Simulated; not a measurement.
# The substitutional impurity P_F in MgF2 (P4_2/mnm) at charge +1

Aim: the structure, spin and electronic states of P_F in MgF2 (P4_2/mnm) with charge +1. The model is a cell of 72 host atoms with 1 F taken out and 1 P put in.

Main program and level: unnamed code; plane-wave PAW DFT, PBEsol; relaxation and single points of a defect supercell at fixed charge in a uniform background.

## 1. The structure

The cell holds 72 atoms: 24 Mg, 47 F and 1 P. Cell: a = 9.279 Å, b = 9.279 Å, c = 9.191 Å, α = 90.0°, β = 90.0°, γ = 90.0°. It derives from MgF2 (space group P4_2/mnm). Nearest the centre at fractional (0.402, 0.598, 0.500): P28 at 0.00 Å, Mg25 at 1.99 Å, Mg62 at 2.00 Å, Mg68 at 2.00 Å, F48 at 2.58 Å, F29 at 2.82 Å, F15 at 2.82 Å, F35 at 2.82 Å. The cell carries charge +1.

Structure file:

```xyz
72
Lattice="9.2787 0.0000 0.0000 0.0000 9.2787 0.0000 0.0000 0.0000 9.1909" Properties=species:S:1:pos:R:3 pbc="T T T"
Mg    2.3197    2.3197    1.5318
Mg    0.0000    0.0000    0.0000
F     3.2315    3.2315    0.0000
F     3.7276    0.9118    1.5318
F     1.4079    1.4079    0.0000
F     0.9118    3.7276    1.5318
Mg    2.3197    2.3197    4.5955
Mg    0.0000    0.0000    3.0636
F     3.2315    3.2315    3.0636
F     3.7276    0.9118    4.5955
F     1.4079    1.4079    3.0636
F     0.9118    3.7276    4.5955
Mg    2.3197    2.3197    7.6591
Mg    0.0000    0.0000    6.1273
F     3.2315    3.2315    6.1273
F     3.7276    0.9118    7.6591
F     1.4079    1.4079    6.1273
F     0.9118    3.7276    7.6591
Mg    2.3197    6.9591    1.5318
Mg    0.0000    4.6394    0.0000
F     3.2315    7.8709    0.0000
F     3.7276    5.5512    1.5318
F     1.4079    6.0472    0.0000
F     0.9118    8.3669    1.5318
Mg    2.3197    6.9591    4.5955
Mg    0.0000    4.6394    3.0636
F     3.2315    7.8709    3.0636
P     3.7276    5.5512    4.5955
F     1.4079    6.0472    3.0636
F     0.9118    8.3669    4.5955
Mg    2.3197    6.9591    7.6591
Mg    0.0000    4.6394    6.1273
F     3.2315    7.8709    6.1273
F     3.7276    5.5512    7.6591
F     1.4079    6.0472    6.1273
F     0.9118    8.3669    7.6591
Mg    6.9591    2.3197    1.5318
Mg    4.6394    0.0000    0.0000
F     7.8709    3.2315    0.0000
F     8.3669    0.9118    1.5318
F     6.0472    1.4079    0.0000
F     5.5512    3.7276    1.5318
Mg    6.9591    2.3197    4.5955
Mg    4.6394    0.0000    3.0636
F     7.8709    3.2315    3.0636
F     8.3669    0.9118    4.5955
F     6.0472    1.4079    3.0636
F     5.5512    3.7276    4.5955
Mg    6.9591    2.3197    7.6591
Mg    4.6394    0.0000    6.1273
F     7.8709    3.2315    6.1273
F     8.3669    0.9118    7.6591
F     6.0472    1.4079    6.1273
F     5.5512    3.7276    7.6591
Mg    6.9591    6.9591    1.5318
Mg    4.6394    4.6394    0.0000
F     7.8709    7.8709    0.0000
F     8.3669    5.5512    1.5318
F     6.0472    6.0472    0.0000
F     5.5512    8.3669    1.5318
Mg    6.9591    6.9591    4.5955
Mg    4.6394    4.6394    3.0636
F     7.8709    7.8709    3.0636
F     8.3669    5.5512    4.5955
F     6.0472    6.0472    3.0636
F     5.5512    8.3669    4.5955
Mg    6.9591    6.9591    7.6591
Mg    4.6394    4.6394    6.1273
F     7.8709    7.8709    6.1273
F     8.3669    5.5512    7.6591
F     6.0472    6.0472    6.1273
F     5.5512    8.3669    7.6591
```

Known beforehand: the electronic dielectric constant, (2.03, 2.03, 2.06), and the static one, (5.73, 5.73, 4.84), from a response run on this crystal (DFPT, PBEsol) at that run's own cell.

The cell's shortest repeat is 9.2 Å.

Spin is on, and the cell's moment is fixed at 3 μB.

## 2. Relaxation, PBEsol

Each atom starts 0.05 Å or so off its site in a random direction: a symmetric start keeps its symmetry, and would miss off-centre moves and Jahn–Teller distortions. Forces are taken at one point at (¼, ¼, ¼). The cell holds 1 electron fewer than the neutral one, with a uniform background that keeps it neutral on the whole. The moment is locked at 3 μB to get this spin state; other moments, where tried, are runs of their own.

File qp1_M3.relax/input.yaml:

```yaml
crystal:
  lattice:
    - [4.63936861, 0.0, 0.0]
    - [0.0, 4.63936861, 0.0]
    - [0.0, 0.0, 3.06364118]
  atoms:
    - { symbol: Mg, position: [0.5, 0.5, 0.5] }
    - { symbol: Mg, position: [0.0, 0.0, 0.0] }
    - { symbol: F, position: [0.69653738, 0.69653738, 0.0] }
    - { symbol: F, position: [0.80346262, 0.19653738, 0.5] }
    - { symbol: F, position: [0.30346262, 0.30346262, 0.0] }
    - { symbol: F, position: [0.19653738, 0.80346262, 0.5] }
  supercell: [2, 2, 3]
  defects: [{ substitution: { at: 27, symbol: P } }]
total_charge: 1
basis:
  ecutwfc: 420
  xc_grid: 2
hamiltonian:
  xc: pbesol
  pseudopotentials: { kind: paw, paw: { folder: soft_1 }, xc_functional: pbe }
kpoints:
  mp_grid: { grid: [1, 1, 1], shift: [0.25, 0.25, 0.25] }
magnetization:
  spin_polarized: true
  initial_magnetization: 3
  spin_locking: { lock_magnetization: hard }
scf:
  occupations: { method: fixed }
  max_iter: 60
output:
  forces: true
  charged_corrections: { epsilon: [2.03, 2.03, 2.06], static_epsilon: [5.73, 5.73, 4.84] }
relax:
  f_tol: 0.02
  max_steps: 80
  random_displacement: { amplitude: 0.05, seed: 608 }
checkpoint:
  write: "../qp1_M3.relax.run"
  compress: false
  write_wavefunctions: true
  write_every: 100000
```

On the command line:

```console
$ dft run input.yaml --threads 4 --pin off --max-ram 15073MiB --backend cpu --events-out ev --progress --plain --runs-dir out
```

Numbers of over 12 decimals in the logs are rounded to 6 here.

Output:

```text
[... repeated set-up lines and file paths are left out, and long positions are rounded to six places ...]
Engine: dft, aarch64-unknown-linux-gnu
Pseudopotentials: kind: paw
Pseudopotential: Mg, paw, valence charge 10, recommended cutoff 420 eV (normal), soft_1/Mg.paw
Pseudopotential: F, paw, valence charge 7, recommended cutoff 420 eV (normal), soft_1/F.paw
Pseudopotential: P, paw, valence charge 5, recommended cutoff 420 eV (normal), soft_1/P.paw
Functional definition: PBEsol
  exchange = pbesol_x
  correlation = pbesol_c
Crystal: 72 atoms, lattice volume = 791.292 Å³
Basis set: ecut = 420 eV, 15483 PW (Γ), exchange–correlation on 128×128×128 points (8 copies of the dense FFT grid, shifted against one another)
Bands: 360, of which v1, the nominal top of the filled ones, is band 287 counted from 1 (286 counted from 0)
Symmetry: 1 space group operations
k-points: 1
Non-local potential: Mg, projectors of the file, l = 0: 3, l = 1: 2, l = 2: 1
Non-local potential: F, projectors of the file, l = 0: 2, l = 1: 2, l = 2: 1
Non-local potential: P, projectors of the file, l = 0: 2, l = 1: 2, l = 2: 1
PAW form: soft (Blöchl's): semilocal exchange-correlation on the pseudo side does not see the compensation charge
PAW frozen core: Mg, regenerated for the run's functional, and the local potential with it (the file was generated under x = pbe(κ = 0.804, μ = 0.219515), c = pbe(β = 0.066725))
PAW frozen core: F, regenerated for the run's functional, and the local potential with it (the file was generated under x = pbe(κ = 0.804, μ = 0.219515), c = pbe(β = 0.066725))
PAW frozen core: P, regenerated for the run's functional, and the local potential with it (the file was generated under x = pbe(κ = 0.804, μ = 0.219515), c = pbe(β = 0.066725))
PAW one-centre angular grid: Mg, 110 points (default); XC on 64 Gauss nodes
PAW one-centre angular grid: F, 110 points (default); XC on 64 Gauss nodes
PAW one-centre angular grid: P, 110 points (default); XC on 64 Gauss nodes
Initial density: superposition of atomic densities (chi_scale 0.1, normalization cell, long waves kept (reshape's long-wave potential 0.67 eV rms))
Starting moments: Σ|m| = 3 μB on 72 of 72 sites
Initial wavefunctions: pseudopotential atomic-orbital guess
Functional: x = pbesol(κ = 0.804, μ = 0.123457), c = pbesol(β = 0.046)
SCF iter   1: F=—  HF=-84400.533516 eV  |F-HF|=—  |Δ(HF+E_count)|=         —  Δρ=7.33e-2 (↑6.03e-2 ↓7.33e-2)  dr2=1.48e2  dr2_m=1.55e0  M=3.000 μB ∫|m|=3.133 μB  β_m=0.30  ethr=3.10e-3  ⟨swp⟩=7.0  Hψ=2176  notcnv=0  defer=134
preconditioner: auto → Resta (q_TF=auto, 2.585 Å⁻¹)  ε∞=3.1  [insulator: Δε(μ)=0.019 eV  Ē_g=17.674 eV  n_scr=250 (ndim 8)  ℏωp=25.8 eV  f_vac=0.003  ε∞_Penn≈3.1]
spin=Collinear: Resta preconditioning applied to the charge; magnetization (m = ρ↑ − ρ↓) channel mixes plain (no charge-response kernel on spin).
SCF iter   2: F=—  HF=-84372.092356 eV  |F-HF|=—  |Δ(HF+E_count)|=    2.84e1  Δρ=4.08e-2 (↑3.47e-2 ↓4.08e-2)  dr2=3.30e1  dr2_m=1.01e0  M=3.000 μB ∫|m|=3.253 μB  β_m=0.38  ethr=3.10e-3  ⟨swp⟩=3.0  Hψ=1305  notcnv=0  defer=141
SCF iter   3: F=—  HF=-84365.686410 eV  |F-HF|=—  |Δ(HF+E_count)|=    6.41e0  Δρ=2.16e-2 (↑1.93e-2 ↓2.16e-2)  dr2=1.07e1  dr2_m=3.96e-1  M=3.000 μB ∫|m|=3.215 μB  β_m=0.55  ethr=3.10e-3  ⟨swp⟩=2.0  Hψ=1296  notcnv=0  defer=141
SCF iter   4: F=—  HF=-84363.798464 eV  |F-HF|=—  |Δ(HF+E_count)|=    1.89e0  Δρ=7.49e-3 (↑6.91e-3 ↓7.49e-3)  dr2=1.62e0  dr2_m=1.58e-2  M=3.000 μB ∫|m|=3.129 μB  β_m=0.57  ethr=1.87e-3  ⟨swp⟩=2.5  Hψ=1275  notcnv=0  defer=142
SCF iter   5: F=—  HF=-84363.450964 eV  |F-HF|=—  |Δ(HF+E_count)|=   3.47e-1  Δρ=2.25e-3 (↑2.05e-3 ↓2.25e-3)  dr2=1.27e-1  dr2_m=1.60e-3  M=3.000 μB ∫|m|=3.097 μB  β_m=0.67  ethr=2.82e-4  ⟨swp⟩=3.0  Hψ=1062  notcnv=0  defer=142
SCF iter   6: F=—  HF=-84363.467571 eV  |F-HF|=—  |Δ(HF+E_count)|=   1.66e-2  Δρ=1.06e-3 (↑1.00e-3 ↓1.06e-3)  dr2=2.20e-2  dr2_m=3.46e-4  M=3.000 μB ∫|m|=3.086 μB  β_m=0.67  ethr=2.21e-5  ⟨swp⟩=3.5  Hψ=1161  notcnv=0  defer=143
SCF iter   7: F=—  HF=-84363.472725 eV  |F-HF|=—  |Δ(HF+E_count)|=   5.15e-3  Δρ=4.12e-4 (↑3.60e-4 ↓4.12e-4)  dr2=3.25e-3  dr2_m=7.67e-5  M=3.000 μB ∫|m|=3.084 μB  β_m=0.74  ethr=3.84e-6  ⟨swp⟩=2.5  Hψ=967  notcnv=0  defer=143
SCF iter   8: F=—  HF=-84363.477169 eV  |F-HF|=—  |Δ(HF+E_count)|=   4.44e-3  Δρ=1.07e-4 (↑1.00e-4 ↓1.07e-4)  dr2=2.56e-4  dr2_m=2.72e-6  M=3.000 μB ∫|m|=3.083 μB  β_m=0.75  ethr=5.67e-7  ⟨swp⟩=2.0  Hψ=1105  notcnv=0  defer=143
SCF iter   9: F=—  HF=-84363.477329 eV  |F-HF|=—  |Δ(HF+E_count)|=   1.61e-4  Δρ=5.62e-5 (↑4.72e-5 ↓5.62e-5)  dr2=6.27e-5  dr2_m=6.09e-7  M=3.000 μB ∫|m|=3.083 μB  β_m=0.75  ethr=4.47e-8  ⟨swp⟩=2.0  Hψ=962  notcnv=0  defer=143
SCF iter  10: F=-84363.477362 eV  HF=-84363.477360 eV  |F-HF|=1.52e-6  |Δ(HF+E_count)|=   3.11e-5  Δρ=1.52e-5 (↑1.42e-5 ↓1.52e-5)  dr2=4.21e-6  dr2_m=1.09e-7  M=3.000 μB ∫|m|=3.083 μB  ethr=1.75e-9  ⟨swp⟩=2.5  Hψ=2405  notcnv=0
SCF 1 converged in 10 iterations: F = -84363.477362 eV  dr2 = 4.21e-6
  greatest PAW one-centre occupation: 1.000 electrons in one spin orbital (limit 2), on the Mg atom at site 61 (counted from 0), in its partial waves of l = 1
relax step   1: F+E_penalty+E_count = -84363.47736189 eV  Δ(F+E_penalty+E_count) = +0.000e0 eV  max|allowed force component| = 6.535e0 eV/Å  Δτ_max = 0.0000 Å  (10 SCF iters, dr2 threshold 1.00e-5 eV, accepted)
[... the SCF cycles and remarks between the steps are left out from here to the last step ...]
relax step   2: F+E_penalty+E_count = -84367.03334076 eV  Δ(F+E_penalty+E_count) = -3.556e0 eV  max|allowed force component| = 2.701e0 eV/Å  Δτ_max = 0.1981 Å  (6 SCF iters, dr2 threshold 1.00e-4 eV, accepted)
relax step   3: F+E_penalty+E_count = -84368.52621117 eV  Δ(F+E_penalty+E_count) = -1.493e0 eV  max|allowed force component| = 7.769e-1 eV/Å  Δτ_max = 0.1958 Å  (6 SCF iters, dr2 threshold 1.00e-4 eV, accepted)
relax step   4: F+E_penalty+E_count = -84368.89858192 eV  Δ(F+E_penalty+E_count) = -3.724e-1 eV  max|allowed force component| = 3.521e-1 eV/Å  Δτ_max = 0.2000 Å  (7 SCF iters, dr2 threshold 4.99e-5 eV, accepted)
relax step   5: F+E_penalty+E_count = -84368.99626794 eV  Δ(F+E_penalty+E_count) = -9.769e-2 eV  max|allowed force component| = 3.545e-1 eV/Å  Δτ_max = 0.1912 Å  (7 SCF iters, dr2 threshold 1.03e-5 eV, accepted)
relax step   6: F+E_penalty+E_count = -84369.07569042 eV  Δ(F+E_penalty+E_count) = -7.942e-2 eV  max|allowed force component| = 2.021e-1 eV/Å  Δτ_max = 0.2000 Å  (6 SCF iters, dr2 threshold 2.58e-5 eV, accepted)
relax step   7: F+E_penalty+E_count = -84369.11112717 eV  Δ(F+E_penalty+E_count) = -3.544e-2 eV  max|allowed force component| = 6.642e-2 eV/Å  Δτ_max = 0.0963 Å  (6 SCF iters, dr2 threshold 1.33e-5 eV, accepted)
relax step   8: F+E_penalty+E_count = -84369.11328675 eV  Δ(F+E_penalty+E_count) = -2.160e-3 eV  max|allowed force component| = 1.238e-2 eV/Å  Δτ_max = 0.0369 Å  (7 SCF iters, dr2 threshold 4.76e-7 eV, accepted)
iter 1 solved again at ethr=3.38e-12 eV; its pass at ethr=3.10e-3 eV (dr2=1.94e-8 eV) is discarded
SCF iter   1: F=—  HF=-84369.113287 eV  |F-HF|=—  |Δ(HF+E_count)|=         —  Δρ=1.09e-6 (↑1.06e-6 ↓1.09e-6)  dr2=1.97e-8  dr2_m=2.35e-9  M=3.000 μB ∫|m|=3.052 μB  β_m=0.30  ethr=3.38e-12  ⟨swp⟩=2.0  Hψ=2319  notcnv=0  defer=139
SCF iter   2: F=-84369.113287 eV  HF=-84369.113287 eV  |F-HF|=1.03e-8  |Δ(HF+E_count)|=   6.39e-9  Δρ=7.60e-7 (↑7.00e-7 ↓7.60e-7)  dr2=9.93e-9  dr2_m=1.43e-9  M=3.000 μB ∫|m|=3.052 μB  ethr=3.38e-12  ⟨swp⟩=3.0  Hψ=1494  notcnv=0
SCF 9 converged in 2 iterations: F = -84369.113287 eV  dr2 = 9.93e-9
relax step   9: F+E_penalty+E_count = -84369.11328675 eV  Δ(F+E_penalty+E_count) = -4.220e-9 eV  max|allowed force component| = 1.238e-2 eV/Å  Δτ_max = 0.0000 Å  (2 SCF iters, accepted)
NSCF: frozen V_eff on 1 k-points
the band table was solved once a step of the walk had ended and its energy, with any forces and stress, was formed, with the checks that follow a solve (2966 applications of the Hamiltonian). They found nothing against the state; [...]
SCF converged after 2 iterations
Magnetization: 3.0000 μB (288.0000 up, 285.0000 down)
Absolute magnetization: 3.0469 μB (∫|ρ↑−ρ↓|, with the PAW one-centre terms)
Spin contamination: 0.0023 ħ² per cell (⟨S²⟩ above its minimum at these occupations)
Per-site moments (μB) at R_I (Å): [(8.089179704133184e-5, 0.816919), (1.7958570521710556e-5, 0.818374), (0.000276093, 0.820456), [... 69 left out ...]
Free energy (F): -84369.113287 eV
Harris-Foulkes:  -84369.113287 eV  (|F-HF|=1.03e-8)
Internal energy: -84369.113287 eV  (E = F + TS)
E sigma→0 (E₀):  -84369.113287 eV
Fermi energy:    4.822512 (↑ 4.822512, ↓ 2.319848) eV
--- Per-component energies (eV) ---
  E_band       = -9755.426544
  E_kinetic    = 11114.136174
  E_local      = -66223.235709  (includes V_loc(G=0)·N_el)
  E_nonlocal   = 8833.234276
  E_hartree    = 23241.217552
  E_xc         = -4297.380822
  E_vxc        = -5518.763494  (∫ρ·V_xc dr)
  E_paw        = -16817.591249  (= ΣΔE_a)
  E_vpaw       = -4443.260884  (= ΣTr[D̂ρ^β])
  E_aug_tail   = 0.029158  (compensation charges beyond the density's cutoff)
  E_ewald      = -40222.976264
  E_core_change = 3.453597  (= ΣΔE_core)
  E_smearing   = -0.000000  (= −TS)
  E_closure    = -0.000000  (closes the sum)
  E_deformation_potential = 13.025802  (in the stress; not in F)
  Σ components = -84369.113287   (vs F -84369.113287, Δ=0.00e0)
--- Forces (eV/Å), atoms counted from 1 ---
  atom   1  Mg    -0.00569848     0.00192231    -0.00158192
  atom   2  Mg     0.00099284     0.00437057    -0.00069550
  [... 12 atoms left out ...]
  atom  15  F      0.00238505    -0.00273986     0.00071684
  [... 9 atoms left out ...]
  atom  25  Mg     0.00086068    -0.00641477     0.00075920
  [... 2 atoms left out ...]
  atom  28  P     -0.00422946    -0.01238002     0.00061720
  atom  29  F     -0.00032829     0.00155973    -0.00048256
  [... 3 atoms left out ...]
  atom  33  F     -0.00264905     0.00744419     0.00452942
  [... 1 atom left out ...]
  atom  35  F     -0.00013642     0.00173123     0.00000304
  [... 12 atoms left out ...]
  atom  48  F     -0.00019908    -0.00335806    -0.00023247
  [... 13 atoms left out ...]
  atom  62  Mg    -0.00201905     0.00571576     0.00543322
  [... 5 atoms left out ...]
  atom  68  Mg    -0.00112936     0.00506978    -0.00530632
  [... 2 atoms left out ...]
  atom  71  F      0.00979457     0.00140818     0.00381976
  [... 1 atom left out ...]
  max |Σ_I F_I| component: 2.22e-5 eV/Å
--- Charged-cell corrections in eV (Makov–Payne, q = +1.000 e, ε = [5.730, 5.730, 4.840]) ---
  F (periodic)     = -84369.113287  (uncorrected; the corrections below are reported, never added to it)
  E_corr1          = +0.406973  (monopole, q²α_M/2ε̄L, of the cell on which ε is isotropic)
  F Makov-Payne    = -84368.706314  (F + E_corr1; no measured alignment; for a localised charge, not one spread in a band: unchecked)
  no potential alignment in this run, which stands beside a crystal: run the host's input off dft write-host-input, and read the two finished runs by dft place-levels (neither reads a slab, a wire or a sheet, whose cell leaves a vacuum)
--- Band table (eV) ---
  k-point 0 ↑: bands = ["-68.4252", "-68.4014", "-68.4007", "-68.2643", [... 352 left out ...] "17.9338", "17.9852", "18.0383", "18.0860"]
  k-point 0 ↓: bands = ["-68.4121", "-68.3907", "-68.3899", "-68.2644", [... 352 left out ...] "17.9609", "18.0274", "18.0770", "18.1198"]
--- Relaxed structure (9 steps of the walk, 9 accepted, 0 SCFs on fresh bases) ---
  F+E_penalty+E_count = -84369.11328675 eV   max|allowed force component| = 1.238e-2 eV/Å
  atoms:
    - { symbol: Mg, position: [0.248855, 0.248286, 0.165331] }
    - { symbol: Mg, position: [0.003253, -0.004429, 2.0686597766523765e-5] }
    [... 12 atoms left out ...]
    - { symbol: F, position: [0.349629, 0.347332, 0.666508] }
    [... 9 atoms left out ...]
    - { symbol: Mg, position: [0.203180, 0.766738, 0.500030] }
    [... 2 atoms left out ...]
    - { symbol: P, position: [0.448565, 0.669763, 0.500003] }
    - { symbol: F, position: [0.148879, 0.650324, 0.333155] }
    [... 3 atoms left out ...]
    - { symbol: F, position: [0.332111, 0.859226, 0.663178] }
    [... 1 atom left out ...]
    - { symbol: F, position: [0.148881, 0.650310, 0.666896] }
    [... 12 atoms left out ...]
    - { symbol: F, position: [0.593949, 0.394657, 0.500028] }
    [... 13 atoms left out ...]
    - { symbol: Mg, position: [0.516707, 0.473902, 0.316645] }
    [... 5 atoms left out ...]
    - { symbol: Mg, position: [0.516669, 0.473933, 0.683387] }
    [... 2 atoms left out ...]
    - { symbol: F, position: [0.666296, 0.636405, 0.668672] }
    [... 1 atom left out ...]
```

Elapsed: 3.9 min, on 4 threads of Arm Neoverse V1, shared host; peak memory 3.2 GiB.

Relaxation path:

```
step  energy less that of the first step (eV)  largest force component (eV/Å)
   1                                   0.0000                          6.5348
   2                                  -3.5560                          2.7013
   3                                  -5.0488                          0.7769
   4                                  -5.4212                          0.3521
   5                                  -5.5189                          0.3545
   6                                  -5.5983                          0.2021
   7                                  -5.6338                          0.0664
   8                                  -5.6359                          0.0124
   9                                  -5.6359                          0.0124
```

The atoms that moved most (Å, from the sites as typed, ahead of the random displacement, the mean shift of all atoms taken out):

```
atom      dx      dy      dz  length
 P28   0.435   0.668   0.000   0.797
Mg25  -0.434   0.159   0.000   0.462
Mg62   0.156  -0.238  -0.154   0.323
Mg68   0.156  -0.238   0.154   0.323
 F30  -0.215   0.130   0.000   0.251
 F65   0.136  -0.138  -0.018   0.195
 F71   0.136  -0.138   0.018   0.195
 F33  -0.149   0.106  -0.032   0.186
```

The largest force component ends at 0.0124 eV/Å, within the tolerance of 0.02 eV/Å. The energy fell by 5.64 eV, counted from the randomly displaced start.

Neighbours of P28 at the end:

```
atom  distance (Å)
Mg25         2.448
 F27         2.551
 F33         2.551
Mg68         2.558
Mg62         2.558
 F71         2.565
 F65         2.565
 F66         2.577
```

(Part 1 of 2 ends here.)

[Logs are printed without paths, hosts, clocks, repeated set-up lines and the standing remarks that a program may print on its own settings, such as how far it seeks lower states.]

[Hosts, paths, dates, database ids (printed as entryN), source tags and the programs' standing remarks are cut or masked in the printed files.]

[A defect's name tells the site on which it was built; relaxed atoms can leave that site.]

[For some hosts the program warned that the k-mesh of the response run may be too coarse for force constants and the static dielectric constant; such warnings are not shown here.]
